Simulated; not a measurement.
# How SmAlS3 (model structure) absorbs and reflects light

Aim: the dielectric function of SmAlS3 (model structure), and the optical constants that follow from it. The structure is a model built here, which may or may not match a known phase. It was built so: All Cr replaced by Al and O replaced by S in the Pm-3m structure of SmCrO3.

Calculated with an electronic-structure code; DFT, PBE+U, plane-wave PAW, default files, scalar-relativistic, independent-particle optical response without local fields.

In doubt: a part-filled 4f shell, where there is one, can sit in one of many states, so energies may not be the lowest and differences between runs may mislead; derivatives with an open 4f shell can jump between states, which bears on forces and vibrations.

## (1) The starting structure

The structure is cubic, space group Pm-3m (No. 221). Conventional cell: a = 4.503 Å, b = 4.503 Å, c = 4.503 Å, α = 90.00°, β = 90.00°, γ = 90.00°. Nearest to Sm lie 12 S at 3.18 Å. S has 2 Al at 2.25 Å and 4 Sm at 3.18 Å nearest. Nearest to Al lie 6 S at 2.25 Å. All Cr replaced by Al and O replaced by S in the Pm-3m structure of SmCrO3. Farther neighbours and most contacts between anions are not listed.

## (2) Relaxation

The structure was built or cut out here, so it is relaxed before any spectrum is computed.

This step: DFT, PBE+U, plane-wave PAW, default files, scalar-relativistic, relaxation.

input.yaml reads:

```yaml
crystal:
  lattice:
    - [4.50285234, 0.0, 0.0]
    - [0.0, 4.50285234, 0.0]
    - [0.0, 0.0, 4.50285234]
  atoms:
    - { symbol: Sm, position: [0.0, 0.0, 0.0], spin: 5.0 }
    - { symbol: S, position: [0.5, 0.0, 0.5] }
    - { symbol: S, position: [0.0, 0.5, 0.5] }
    - { symbol: S, position: [0.5, 0.5, 0.0] }
    - { symbol: Al, position: [0.5, 0.5, 0.5] }
magnetization:
  spin_polarized: true
kpoints:
  mp_grid: { grid: [5, 5, 5] }
scf:
  occupations: { method: fermi_dirac, width: 0.05 }
hamiltonian:
  xc: pbe
  pseudopotentials: { kind: paw }
  hubbard: [{ species: Sm, l: f, u_eff: 6 }]
output:
  forces: true
  stress: true
relax:
  f_tol: 0.02
  max_steps: 50
  cell: {}
```

Command:

```
$ dft run input.yaml --threads 2 --pin off --max-ram 5120MiB --backend cpu --events-out ev --progress --plain --runs-dir out
```

Numbers of over 12 decimals in the logs are rounded to 6 here.

The log of the run:

```text
Sm: projections on atomic orbitals take those of the free atom [Kr 4d10] 4f6 5s2 5p6 5d0 6s2, of charge +0.00 (hamiltonian.pseudopotentials.projection_atoms); the dataset's partial waves leave at most 1.0e-3 of an orbital's norm unspanned inside its sphere
S: projections on atomic orbitals take those of the free atom [Ne] 3s2 3p4, of charge +0.00 (hamiltonian.pseudopotentials.projection_atoms); the dataset's partial waves leave at most 1.6e-7 of an orbital's norm unspanned inside its sphere
Al: projections on atomic orbitals take those of the free atom [Ne] 3s2 3p1, of charge +0.00 (hamiltonian.pseudopotentials.projection_atoms); the dataset's partial waves leave at most 3.3e-8 of an orbital's norm unspanned inside its sphere
Engine: dft, aarch64-unknown-linux-gnu
Pseudopotentials: kind: paw
Pseudopotential: Sm, paw, valence charge 16, recommended cutoff 420 eV (normal), Sm.paw
Pseudopotential: S, paw, valence charge 6, recommended cutoff 420 eV (normal), S.paw
Pseudopotential: Al, paw, valence charge 3, recommended cutoff 420 eV (normal), Al.paw
Functional definition: PBE
  parameter kappa = 0.804
  parameter beta = 0.066725
  exchange = pbe_x(kappa = kappa, mu = beta*pi^2/3)
  correlation = pbe_c(beta = beta)
Crystal: 5 atoms, lattice volume = 91.298 Å³
Basis set: ecut = 420 eV, 1791 PW (Γ), exchange–correlation on 64×64×64 points (8 copies of the dense FFT grid, shifted against one another)
Bands: 26, of which v1, the nominal top of the filled ones, is band 19 counted from 1 (18 counted from 0)
Symmetry: 48 space group operations
Space group: Pm-3m (ITA 221), of the structure as read, at distance tolerance 4.5e-5 Å
Magnetic group: BNS 221.92 (UNI 1594), of the structure as read, at distance tolerance 4.5e-5 Å
k-points: 10 of 125
Non-local potential: Sm, projectors of the file, l = 0: 3, l = 1: 2, l = 2: 2, l = 3: 3
Non-local potential: S, projectors of the file, l = 0: 2, l = 1: 2, l = 2: 2
Non-local potential: Al, projectors of the file, l = 0: 2, l = 1: 2, l = 2: 1
PAW form: soft (Blöchl's): semilocal exchange-correlation on the pseudo side does not see the compensation charge
PAW one-centre angular grid: Sm, 590 points (default); XC on 64 Gauss nodes
PAW one-centre angular grid: S, 110 points (default); XC on 64 Gauss nodes
PAW one-centre angular grid: Al, 110 points (default); XC on 64 Gauss nodes
Initial density: superposition of atomic densities (chi_scale 0.1, normalization cell, long waves kept (reshape's long-wave potential 0.00 eV rms))
Starting moments: Σ|m| = 5 μB on 1 of 5 sites
Initial wavefunctions: pseudopotential atomic-orbital guess
Functional: x = pbe(κ = 0.804, μ = 0.219515), c = pbe(β = 0.066725)
SCF iter   1: F=—  HF=-11497.663587 eV  |F-HF|=—  |Δ(HF+E_count)|=         —  Δρ=3.11e-1 (↑3.11e-1 ↓1.31e-1)  dr2=4.50e1  dr2_m=3.99e1  M=7.285 μB ∫|m|=7.291 μB  β_m=1.00  ethr=3.10e-3  ⟨swp⟩=6.0  Hψ=2474  notcnv=0
preconditioner: auto → Kerker (q_TF=auto, 2.347 Å⁻¹)  [metal: Δε(μ)=0.048 eV  Ē_g=9.631 eV  σ=0.050 eV  W_gap=0.23  n_scr=18 (ndim 8)  ℏωp=23.0 eV  f_vac=0.000  D(μ)=5.10/eV (n_scr^D=56)]
spin=Collinear: Kerker preconditioning applied to the charge; magnetization (m = ρ↑ − ρ↓) channel mixes plain (no charge-response kernel on spin).
SCF iter   2: F=—  HF=-11485.077427 eV  |F-HF|=—  |Δ(HF+E_count)|=    1.26e1  Δρ=5.87e-2 (↑5.87e-2 ↓1.91e-2)  dr2=6.09e0  dr2_m=9.02e-1  M=6.358 μB ∫|m|=6.795 μB  β_m=1.00  ethr=3.10e-3  ⟨swp⟩=5.5  Hψ=1805  notcnv=0  defer=1
SCF iter   3: F=—  HF=-11487.568448 eV  |F-HF|=—  |Δ(HF+E_count)|=    2.49e0  Δρ=9.01e-2 (↑9.01e-2 ↓1.62e-2)  dr2=6.35e0  dr2_m=1.79e0  M=4.996 μB ∫|m|=5.581 μB  β_m=0.30  ethr=3.10e-3  ⟨swp⟩=3.8  Hψ=1214  notcnv=0  defer=25
SCF iter   4: F=—  HF=-11495.083635 eV  |F-HF|=—  |Δ(HF+E_count)|=    7.52e0  Δρ=1.44e-1 (↑1.44e-1 ↓2.01e-2)  dr2=2.86e1  dr2_m=3.59e0  M=6.785 μB ∫|m|=7.342 μB  β_m=1.00  ethr=3.10e-3  ⟨swp⟩=5.2  Hψ=1866  notcnv=0  defer=22
SCF iter   5: F=—  HF=-11491.201542 eV  |F-HF|=—  |Δ(HF+E_count)|=    3.88e0  Δρ=9.16e-2 (↑9.16e-2 ↓1.09e-2)  dr2=8.22e0  dr2_m=1.92e0  M=4.982 μB ∫|m|=5.363 μB  β_m=0.30  ethr=3.10e-3  ⟨swp⟩=4.9  Hψ=1632  notcnv=0  defer=25
SCF iter   6: F=—  HF=-11491.131316 eV  |F-HF|=—  |Δ(HF+E_count)|=   7.02e-2  Δρ=2.02e-2 (↑2.02e-2 ↓5.64e-3)  dr2=4.63e-1  dr2_m=9.89e-2  M=5.334 μB ∫|m|=5.887 μB  β_m=0.30  ethr=3.10e-3  ⟨swp⟩=3.5  Hψ=1081  notcnv=0  defer=30
SCF iter   7: F=—  HF=-11491.337994 eV  |F-HF|=—  |Δ(HF+E_count)|=   2.07e-1  Δρ=2.62e-2 (↑2.62e-2 ↓5.17e-3)  dr2=8.83e-1  dr2_m=1.40e-1  M=5.168 μB ∫|m|=5.795 μB  β_m=0.30  ethr=1.25e-3  ⟨swp⟩=1.5  Hψ=637  notcnv=0  defer=34
SCF iter   8: F=—  HF=-11491.411368 eV  |F-HF|=—  |Δ(HF+E_count)|=   7.34e-2  Δρ=8.91e-3 (↑8.91e-3 ↓3.85e-3)  dr2=1.53e-1  dr2_m=1.43e-2  M=5.323 μB ∫|m|=5.885 μB  β_m=1.00  ethr=1.25e-3  ⟨swp⟩=2.8  Hψ=612  notcnv=0  defer=34
SCF iter   9: F=—  HF=-11491.462991 eV  |F-HF|=—  |Δ(HF+E_count)|=   5.16e-2  Δρ=1.24e-2 (↑1.24e-2 ↓4.02e-3)  dr2=8.76e-2  dr2_m=5.32e-2  M=5.582 μB ∫|m|=6.004 μB  β_m=1.00  ethr=4.13e-4  ⟨swp⟩=3.0  Hψ=881  notcnv=0  defer=35
SCF iter  10: F=—  HF=-11491.472421 eV  |F-HF|=—  |Δ(HF+E_count)|=   9.43e-3  Δρ=1.50e-2 (↑1.50e-2 ↓2.33e-3)  dr2=2.48e-1  dr2_m=4.97e-2  M=5.282 μB ∫|m|=5.834 μB  β_m=0.30  ethr=2.37e-4  ⟨swp⟩=2.5  Hψ=612  notcnv=0  defer=35
SCF iter  11: F=—  HF=-11491.481815 eV  |F-HF|=—  |Δ(HF+E_count)|=   9.39e-3  Δρ=9.60e-3 (↑9.60e-3 ↓2.22e-3)  dr2=1.42e-1  dr2_m=1.42e-2  M=5.313 μB ∫|m|=5.852 μB  β_m=0.30  ethr=2.37e-4  ⟨swp⟩=2.2  Hψ=567  notcnv=0  defer=35
SCF iter  12: F=—  HF=-11491.485795 eV  |F-HF|=—  |Δ(HF+E_count)|=   3.98e-3  Δρ=7.22e-3 (↑7.22e-3 ↓2.89e-3)  dr2=1.11e-1  dr2_m=4.77e-3  M=5.322 μB ∫|m|=5.860 μB  β_m=0.30  ethr=2.37e-4  ⟨swp⟩=1.8  Hψ=614  notcnv=0  defer=35
SCF iter  13: F=—  HF=-11491.485855 eV  |F-HF|=—  |Δ(HF+E_count)|=   5.98e-5  Δρ=3.01e-3 (↑3.00e-3 ↓3.01e-3)  dr2=3.94e-2  dr2_m=7.34e-5  M=5.368 μB ∫|m|=5.884 μB  β_m=0.30  ethr=2.37e-4  ⟨swp⟩=1.6  Hψ=516  notcnv=0  defer=35
Mixer restart at iter 13: flushing history
spin-set hold released at iteration 13 (site moments contracting): the magnetisation degrees of freedom join the quasi-Newton model from the next iteration; the mixer history was flushed
SCF iter  14: F=—  HF=-11491.505231 eV  |F-HF|=—  |Δ(HF+E_count)|=   1.94e-2  Δρ=2.56e-2 (↑2.56e-2 ↓4.33e-3)  dr2=6.23e-1  dr2_m=1.61e-1  M=5.795 μB ∫|m|=6.087 μB  β_m=0.08  ethr=1.07e-4  ⟨swp⟩=2.5  Hψ=704  notcnv=0  defer=38  recentre
[...]
Entropy (-TS):   -0.011860 eV (-2.372 meV/atom)
Fermi energy:    7.775279 eV
--- Per-component energies (eV) ---
  E_band       = -10.577814
  E_kinetic    = 673.897353
  E_local      = -1988.353342  (includes V_loc(G=0)·N_el)
  E_nonlocal   = 512.652592
  E_hartree    = 767.835690
  E_xc         = -505.476655
  E_vxc        = -481.600706  (∫ρ·V_xc dr)
  E_hubbard    = 0.250349  (on-site DFT+U / exact-exchange correction)
  E_vhub       = -17.351911  (the Hubbard potential's part of the band-sum identity)
  E_paw        = -8502.635289  (= ΣΔE_a)
  E_vpaw       = -245.493221  (= ΣTr[D̂ρ^β])
  E_aug_tail   = 0.000004  (compensation charges beyond the density's cutoff)
  E_ewald      = -2451.560982
  E_smearing   = -0.011860  (= −TS)
  E_closure    = 0.000000  (closes the sum)
  Σ components = -11493.402140   (vs F -11493.402140, Δ=0.00e0)
--- Forces (eV/Å), atoms counted from 1 ---
  atom   1  Sm    -0.00000000     0.00000000     0.00000000
  atom   2  S     -0.00000000     0.00000000     0.00000000
  atom   3  S      0.00000000    -0.00000000     0.00000000
  atom   4  S     -0.00000000     0.00000000     0.00000000
  atom   5  Al    -0.00000000     0.00000000    -0.00000000
  max |Σ_I F_I| component: 8.28e-30 eV/Å
--- Stress (GPa, compression-positive) ---
        0.008261       0.000000       0.000000
        0.000000       0.009126       0.000000
        0.000000       0.000000       0.008261
  P = ⅓ Tr σ = 0.0085 GPa (0.085 kbar)
--- Band table (eV; the first three rows and the last of 36) ---
  k-point 0 ↑: bands = [... 15 lower, 6.8176, 6.9093, 7.5421, 7.5421, 7.5731, 7.7010, 7.7010, 7.8522, ... 3 higher]
  k-point 1 ↑: bands = [... 15 lower, 6.6249, 6.7625, 6.9037, 7.2963, 7.3745, 7.3844, 7.4969, 8.7431, ... 3 higher]
  k-point 2 ↑: bands = [... 15 lower, 6.5628, 6.7046, 6.9227, 6.9913, 7.1030, 7.1476, 7.2701, 10.5795, ... 3 higher]
  k-point 17 ↓: bands = [... 15 lower, 8.1082, 11.8491, 12.0530, 12.7594, 12.7945, 12.8849, 13.2605, 13.2894, ... 3 higher]
Occupation matrices written to <dir>
--- The result so far, ahead of a search for a lower minimum behind the relaxation; the run's own can be another ---
--- Relaxed structure (9 steps of the walk, 9 accepted, 2 SCFs on fresh bases) ---
  F+E_penalty+E_count = -11493.40214002 eV   max|allowed force component| = 3.865e-30 eV/Å   (the final SCF, on the basis selected at the relaxed cell)
  cell:  # Å, volume = 105.1229 Å³
    - [4.716729, 0, 0]
    - [0, 4.725147, 0.0]
    - [0, 0.0, 4.716729]
  atoms:
    - { symbol: Sm, position: [0, 0, 0] }
    - { symbol: S, position: [0.5, 0, 0.5] }
    - { symbol: S, position: [0, 0.500000, 0.5] }
    - { symbol: S, position: [0.5, 0.500000, 0] }
    - { symbol: Al, position: [0.5, 0.500000, 0.5] }
--- Search for a lower minimum behind the relaxation: the rows below count on from the relaxation's ---
Stability of the state it starts from, as read at its close in the collinear treatment: not read negative (Ritz values of 1 − χ₀K, real part plus size of imaginary part, from 0.91 to 1.1, by its mixing steps under the symmetry group of the SCF that read it); its run was given moments
iter 1 solved again at ethr=6.02e-8 eV; its pass at ethr=3.10e-3 eV (dr2=2.23e-5 eV) is discarded
SCF iter   1: F=—  HF=-11493.402140 eV  |F-HF|=—  |Δ(HF+E_count)|=         —  Δρ=9.99e-8 (↑8.78e-8 ↓9.99e-8)  dr2=3.08e-11  dr2_m=4.46e-12  M=5.936 μB ∫|m|=6.050 μB  β_m=0.30  ethr=6.02e-8  ⟨swp⟩=3.7  Hψ=8229  notcnv=0
eigensolver tolerance schedule: the retry pair's looser diagonalisation over-reported the residual by 722936.91 of it (diagonalisation noise at an unbounded share of the residual, at the tolerance the schedule requests for it); recorded, not acted on — ethr = c·dr2/N_el stays at c = 1.0e-1
spin=Collinear: Kerker preconditioning applied to the charge; magnetization (m = ρ↑ − ρ↓) channel mixes plain (no charge-response kernel on spin).
SCF iter   2: F=-11493.402140 eV  HF=-11493.402140 eV  |F-HF|=2.91e-11  |Δ(HF+E_count)|=   2.14e-7  Δρ=1.40e-7 (↑1.40e-7 ↓2.87e-8)  dr2=2.23e-11  dr2_m=4.38e-12  M=5.936 μB ∫|m|=6.050 μB  ethr=1.00e-12  ⟨swp⟩=4.2  Hψ=2947  notcnv=0
SCF 1 converged in 2 iterations: F = -11493.402140 eV  dr2 = 2.23e-11
WARN: a single-point calculation of the run's input, under the relaxation's own `scf.mixing.negative_modes` where the relaxation goes by `scf.lower_state_search: light` itself or types `scf.max_iter`, was made at the relaxed geometry, from the density of the relaxation's final state, in 2 SCF iterations in all. It converged +0.0 meV from the relaxation's final energy, with moments (5.88, -0.02, -0.01, -0.01, 0.00 Bohr magnetons, atom by atom), which does not count as lower, and the relaxation's result stands. No further magnetic order was relaxed to its end, and one can end lower (see `relax.adjacent_minimum`). [rest of the remark cut]
SCF converged after 6 iterations
Magnetization: 5.9363 μB (21.4682 up, 15.5318 down)
Absolute magnetization: 6.0499 μB (∫|ρ↑−ρ↓|, with the PAW one-centre terms)
Spin contamination: 0.0512 ħ² per cell (⟨S²⟩ above its minimum at these occupations)
Per-site moments (μB) at R_I (Å): [(5.879432, 1.375783), (-0.016663, 0.974561), (-0.014093, 0.972825), (-0.014093, 0.972825), (0.000611576, 0.972825)]
Free energy (F): -11493.402140 eV
Harris-Foulkes:  -11493.402140 eV  (|F-HF|=1.82e-12)
Internal energy: -11493.390280 eV  (E = F + TS)
E sigma→0 (E₀):  -11493.396210 eV
Entropy (-TS):   -0.011860 eV (-2.372 meV/atom)
Fermi energy:    7.775279 eV
--- Per-component energies (eV) ---
  E_band       = -10.577814
  E_kinetic    = 673.897353
  E_local      = -1988.353342  (includes V_loc(G=0)·N_el)
  E_nonlocal   = 512.652592
  E_hartree    = 767.835690
  E_xc         = -505.476655
  E_vxc        = -481.600706  (∫ρ·V_xc dr)
  E_hubbard    = 0.250349  (on-site DFT+U / exact-exchange correction)
  E_vhub       = -17.351911  (the Hubbard potential's part of the band-sum identity)
  E_paw        = -8502.635289  (= ΣΔE_a)
  E_vpaw       = -245.493221  (= ΣTr[D̂ρ^β])
  E_aug_tail   = 0.000004  (compensation charges beyond the density's cutoff)
  E_ewald      = -2451.560982
  E_smearing   = -0.011860  (= −TS)
  E_closure    = 0.000000  (closes the sum)
  Σ components = -11493.402140   (vs F -11493.402140, Δ=0.00e0)
--- Forces (eV/Å), atoms counted from 1 ---
  atom   1  Sm    -0.00000000     0.00000000     0.00000000
  atom   2  S     -0.00000000     0.00000000     0.00000000
  atom   3  S      0.00000000    -0.00000000     0.00000000
  atom   4  S     -0.00000000     0.00000000     0.00000000
  atom   5  Al    -0.00000000     0.00000000    -0.00000000
  max |Σ_I F_I| component: 8.28e-30 eV/Å
--- Stress (GPa, compression-positive) ---
        0.008261       0.000000       0.000000
        0.000000       0.009126       0.000000
        0.000000       0.000000       0.008261
  P = ⅓ Tr σ = 0.0085 GPa (0.085 kbar)
--- Band table (eV; the first three rows and the last of 36) ---
  k-point 0 ↑: bands = [... 15 lower, 6.8176, 6.9093, 7.5421, 7.5421, 7.5731, 7.7010, 7.7010, 7.8522, ... 3 higher]
  k-point 1 ↑: bands = [... 15 lower, 6.6249, 6.7625, 6.9037, 7.2963, 7.3745, 7.3844, 7.4969, 8.7431, ... 3 higher]
  k-point 2 ↑: bands = [... 15 lower, 6.5628, 6.7046, 6.9227, 6.9913, 7.1030, 7.1476, 7.2701, 10.5795, ... 3 higher]
  k-point 17 ↓: bands = [... 15 lower, 8.1082, 11.8491, 12.0530, 12.7594, 12.7945, 12.8849, 13.2605, 13.2894, ... 3 higher]
--- Relaxed structure (9 steps of the walk, 9 accepted, 2 SCFs on fresh bases) ---
  F+E_penalty+E_count = -11493.40214002 eV   max|allowed force component| = 3.865e-30 eV/Å   (the final SCF, on the basis selected at the relaxed cell)
  cell:  # Å, volume = 105.1229 Å³
    - [4.716729, 0, 0]
    - [0, 4.725147, 0.0]
    - [0, 0.0, 4.716729]
  atoms:
    - { symbol: Sm, position: [0, 0, 0] }
    - { symbol: S, position: [0.5, 0, 0.5] }
    - { symbol: S, position: [0, 0.500000, 0.5] }
    - { symbol: S, position: [0.5, 0.500000, 0] }
    - { symbol: Al, position: [0.5, 0.500000, 0.5] }
```

Run time: 2 min. Hardware: 2 threads of Arm Neoverse V2, shared host; peak memory 0.6 GiB.

The steps of the relaxation:

```csv
step,energy less that of the first step (eV),largest force component (eV/Å),pressure (GPa),volume (Å³)
1,0.0000,0.0000,11.75,91.30
2,-0.3733,0.0000,2.16,100.43
3,-0.3910,0.0000,0.37,102.76
4,-0.3915,0.0000,-0.01,103.28
5*,-0.3944,0.0000,0.01,103.28
6,-1.9021,0.0000,1.26,103.28
7,-1.9087,0.0000,0.27,104.72
8,-1.9089,0.0000,0.01,105.11
9,-1.9089,0.0000,0.00,105.12
10,-1.9089,0.0000,0.00,105.12
11*,-1.9095,0.0000,0.01,105.12
11*,-1.9095,0.0000,0.01,105.12
```

Relaxation steps marked * repeat the geometry before them on a plane-wave basis chosen anew for their cell, so energy and pressure can jump there.

```csv
cell as run,before,after,change
a (Å),4.503,4.717,+4.7 %
b (Å),4.503,4.725,+4.9 %
c (Å),4.503,4.717,+4.7 %
volume (Å³/atom),18.26,21.02,+15.1 %
```

Final coordinates:

```xyz
5
Lattice="4.7167 0.0000 0.0000 0.0000 4.7251 0.0000 0.0000 0.0000 4.7167" Properties=species:S:1:pos:R:3 pbc="T T T"
Sm    0.0000    0.0000    0.0000
S     2.3584    0.0000    2.3584
S     0.0000    2.3626    2.3584
S     2.3584    2.3626    0.0000
Al    2.3584    2.3626    2.3584
```

The relaxation ends with a pressure of 0.01 GPa.

[end of part 1 of 2]

[Logs are printed without paths, hosts, clocks, repeated set-up lines and the standing remarks that a program may print on its own settings, such as how far it seeks lower states.]

[Hosts, paths, dates, database ids (printed as entryN), source tags and the programs' standing remarks are cut or masked in the printed files.]
